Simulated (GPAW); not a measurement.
# S K ELNES/XANES of BaS (Fm-3m) from DFT, part 3 of 3

What does one-electron theory with a core hole give for the S K edge of BaS (Fm-3m)?

GPAW 26.7.0; X-ray absorption from dipole matrix elements to empty bands, plane-wave PAW PBE.

So far. Step 7 (Spectrum with HCH, S atom 2): Against the first run the r.m.s. difference is 25 %. A shift of +0.4 eV leaves 13 %. The highest intensity below 16 eV goes from 3.2 eV (2.16) to 3.6 eV (2.17). Step 8 (Excitation energy, S atom 2): The total-energy difference is 2466.98 eV.

**9. Spectrum with FCH, S atom 2**

A test of how far the result depends on this setting.

Changed against the first core-hole run: k-point spacing of the spectrum to 0.51.

Input file xas.py:

```python
import numpy as np
from ase import Atoms
from ase.parallel import parprint, paropen
from gpaw import GPAW, PW, FermiDirac, Mixer, MixerDif, setup_paths
from gpaw.test import gen
setup_paths.insert(0, '.')
gen('S', name='fch1s', xcname='PBE', corehole=(1, 0, 1), write_xml=True)
from gpaw.mpi import world
world.barrier()

atoms = Atoms('Ba4S4',
    cell=[[0, 0, 6.3875],
     [6.3875, 0, 0],
     [0, 6.3875, 0]],
    scaled_positions=[[0, 0, 0],
     [0, 0.5, 0.5],
     [0.5, 0.5, 0],
     [0.5, 0, 0.5],
     [0.5, 0.5, 0.5],
     [0.5, 0, 0],
     [0, 0, 0.5],
     [0, 0.5, 0]],
    pbc=True)
atoms.calc = calc = GPAW(legacy_gpaw=True, mode=PW(430, force_complex_dtype=True), xc='PBE', setups={4: 'fch1s'},
    kpts={'size': (3, 3, 3), 'gamma': True}, occupations=FermiDirac(0.02),
    charge=0, mixer=Mixer(0.1, 5, 50), maxiter=150,
    convergence={'density': 0.0001, 'eigenstates': 1e-6}, txt='scf.txt')
energy = atoms.get_potential_energy() + calc.get_reference_energy()
ef = calc.get_fermi_level()
out = dict(energy=energy, fermi=ef, forces=atoms.get_forces().tolist())
parprint(f'all-electron energy {energy:.4f} eV, Fermi level {ef:.4f} eV')
ev = np.array([[calc.get_eigenvalues(k, s) for k in range(len(calc.get_ibz_k_points()))] for s in range(calc.get_number_of_spins())])
out['homo'], out['lumo'], out['counts'] = ev[ev < ef].max(), ev[ev > ef].min(), sorted(set((ev < ef).sum((0, 2)).tolist()))
out['filled'] = (ev[:, 0] < ef).sum(1).tolist()

from ase.units import Ha
from gpaw.xas import dipole_matrix_elements
nb = int(calc.get_number_of_electrons() / 2) + 158
top, nb = nb, nb + 8 + nb // 12
nscf = calc.fixed_density(kpts={'size': (2, 2, 2), 'gamma': True}, nbands=nb,
    convergence={'bands': top, 'eigenstates': 5e-3}, maxiter=60, txt='nscf.txt')
cell = atoms.cell.array
ops = [cell.T @ U.T @ np.linalg.inv(cell.T) for U in nscf.wfs.kd.symmetry.op_scc]
filled = [32]  # bands filled in the ground state, by spin
E = np.arange(-6, 34, 0.1)
fwhm = np.interp(E, [4, 25], [0.9, 3.5])
Y, X, zero, highest = 0, 0, 1e9, 1e9
for spin in range(nscf.get_number_of_spins()):
    wfs = nscf.wfs
    mine = wfs.bd.get_slice()  # this rank's bands
    A = dipole_matrix_elements(wfs.setups[4])
    eps = np.zeros((wfs.kd.nibzkpts, nb))
    d = np.zeros((3, A.shape[1], wfs.kd.nibzkpts, nb), complex)
    for kpt in wfs.kpt_u:
        if kpt.s == spin and 4 in kpt.P_ani:
            eps[kpt.k, mine] = kpt.eps_n * Ha
            d[:, :, kpt.k, mine] = (kpt.weight * wfs.nspins / 2) ** 0.5 * np.inner(A, kpt.P_ani[4])
    world.sum(eps)
    world.sum(d)
    T = np.einsum('amkn,bmkn->abkn', d, d.conj()).real
    T = sum(np.einsum('ai,ijkn,bj->abkn', R, T, R) for R in ops) / len(ops)
    empty = np.ones_like(eps, bool) & (np.arange(nb) >= filled[spin])
    zero, highest = min(zero, eps[empty].min()), min(highest, eps[:, top - 1].min())
    lines = [(eps, T, empty)] if spin == 0 else lines + [(eps, T, empty)]
for eps, T, empty in lines:
    f = np.einsum('aakn->akn', T).reshape(3, -1)
    x = eps.ravel() - zero
    w = np.interp(x, E, fwhm) / 2.35482
    g = np.exp(-0.5 * ((E[:, None] - x) / w) ** 2) / (w * (2 * np.pi) ** 0.5)
    Y = Y + (f * empty.ravel()) @ g.T
    X = X + (f * ~empty.ravel()) @ g.T
out.update(E=E.round(2).tolist(), xas=Y.tolist(), xes=X.tolist(), zero=zero, valid=highest - zero, nk=len(eps), nb=nb)
for i in range(0, len(E), 10):
    parprint(f'{E[i]:7.2f}', *(f'{v:10.3e}' for v in Y[:, i]))
import json
with paropen('out.json', 'w') as f:
    json.dump(out, f)
```

Run with:

```console
$ OMP_NUM_THREADS=1 mpirun -n 4 gpaw python xas.py
```

Numbers of over 12 decimals in the logs are rounded to 6 here.

Log:

```text
Input parameters:
  convergence: {density: 0.0001,
                eigenstates: 1e-06}
  kpts: {gamma: True,
         size: (3, 3, 3)}
  maxiter: 150
  mixer: {backend: pulay,
          beta: 0.1,
          method: separate,
          nmaxold: 5,
          weight: 50}
  mode: {ecut: 430.0,
         force_complex_dtype: True,
         name: pw}
  occupations: {fixmagmom: False,
                name: fermi-dirac,
[...]
*p    :     0.281008
*d    :     0.000000
--------------------------------

Diagonalizing with gridspacing h=0.050

state   all-electron     PAW
-------------------------------
3s:      -1.143740    -1.144551
3p:      -0.718992    -0.719674
*d:                   -0.150764
*f:                   -0.016520
-------------------------------
all-electron energy -926107.0980 eV, Fermi level 5.9607 eV
[...]
32.00  1.709e-06  1.709e-06  1.709e-06
  33.00  1.856e-06  1.856e-06  1.856e-06
[key lines of the parts left out:]
Converged after 18 iterations.
Dipole moment: (0.000000, 0.000000, 0.000000) |e|*Ang
Free energy:    -59.394204
Fermi level: 5.96070
```

The job ended after 16 s (4 MPI ranks of AMD EPYC 9R14 (Zen 4), shared host; peak memory 0.33 GiB).

These settings depart from the first run's and aren't meant as converged.

The scaled spectrum changes by 41 % r.m.s. Another feature, at 5.6 eV (2.75), becomes the highest below 16 eV; the one at 3.2 eV (2.16) is now at 2.8 eV (2.09).

```csv
E (eV),first run,this run
-2.0,0.00,0.00
-0.5,0.00,0.00
1.0,0.29,0.08
2.5,1.73,1.62
4.0,1.12,0.50
5.5,1.62,2.74
7.0,0.80,0.56
8.5,0.70,0.73
10.0,0.85,0.47
11.5,1.17,0.37
13.0,0.85,1.29
14.5,1.06,1.67
16.0,1.16,1.25
17.5,0.92,0.96
19.0,0.91,0.73
20.5,1.21,0.93
22.0,1.06,0.78
23.5,0.77,0.50
25.0,0.69,0.85
26.5,0.88,1.44
28.0,1.01,1.41
29.5,0.93,0.86
```

**10. What the core hole does**

Both curves are counted from their own zero, so only the shift of weight within the empty states shows.

```csv
E (eV),no hole,FCH
-2.0,0.00,0.00
-1.0,0.00,0.00
0.0,0.02,0.02
1.0,0.25,0.29
2.0,0.66,0.98
3.0,1.01,2.08
4.0,1.70,1.12
5.0,0.99,1.52
6.0,1.46,1.24
7.0,2.09,0.80
8.0,1.01,0.65
9.0,0.76,0.74
10.0,0.67,0.85
11.0,0.81,1.16
12.0,0.94,1.06
13.0,0.97,0.85
14.0,1.08,0.95
15.0,0.99,1.14
16.0,0.98,1.16
17.0,1.04,1.02
18.0,1.00,0.85
19.0,0.94,0.91
20.0,1.01,1.13
21.0,1.13,1.22
22.0,1.14,1.06
23.0,1.00,0.85
24.0,0.84,0.71
25.0,0.73,0.69
26.0,0.69,0.80
27.0,0.71,0.95
28.0,0.76,1.01
29.0,0.83,0.96
30.0,0.90,0.92
```

With each curve scaled to its own mean, the area from −2 to 6 eV with the hole is 6.7 against 5.3, and the centre of weight from −1 to 20 eV moves by -0.2 eV: the hole pulls the absorber's empty states down.

**11. What came out**

```yaml
absorber_and_edge: S K, atom 2 of the ground-state input (counted from 1)
surroundings: 6 Ba at 3.19 Å (octahedral, site symmetry m-3m)
highest_intensity_below_16_ev: 3.2 eV above the zero, height 2.16
photon_energy_of_the_zero_with_the_added_terms: 2465.5 eV (raw 2482.4 eV; uncertain by a few eV)
```

**Reading.** The S K edge of atom 2, with 6 Ba at 3.19 Å (octahedral, site symmetry m-3m), has its highest intensity of the first 16 eV at 3.2 eV above the zero, near 2469 eV in photon energy (uncertain by a few eV), 2.2 times the mean level of the first 20 eV (Gaussian full width 0.9 eV up to 4 eV, rising linearly to 3.5 eV at 25 eV). With each curve scaled to its own mean, the area from −2 to 6 eV with the hole is 6.7 against 5.3, and the centre of weight from −1 to 20 eV moves by -0.2 eV: the hole pulls the absorber's empty states down. Changing the core hole to XCH alters the shape by 8 % r.m.s., so the result is insensitive to this choice. Changing the core hole from full to half alters the shape by 25 % r.m.s., a modest effect on the whole. The neutral-cell energy with a spin-polarised hole lies +1.5 eV from the charged-cell zero, a gap made of the charged-cell error and of where the added electron settles. The holes are only 6.4 Å apart, so the shape is probably not converged with cell size; no larger cell was run here. The mesh is coarse (0.25 Å⁻¹ between points), so small maxima may be mesh ripples. Lifetime broadening is put in by hand, and intensities beyond about 20 eV depend on it and on the partial waves. The structure is a published determination, not relaxed.

[Banner, clock and machine lines of the logs are left out without a mark of their own.]

[Logs are printed without paths, hosts, clocks, repeated set-up lines and the standing remarks that a program may print on its own settings, such as how far it seeks lower states.]

[Hosts, paths, dates, database ids (printed as entryN), source tags and the programs' standing remarks are cut or masked in the printed files.]

[Lists of maxima count a maximum above −3 eV only where it reaches 4 % of the highest in the window and stands out from its surroundings by 2 % of it (1.5 % where it reaches 55 %); shoulders and weaker maxima are passed over, and of the rest the first, up to two pre-edge ones and the few strongest are named.]
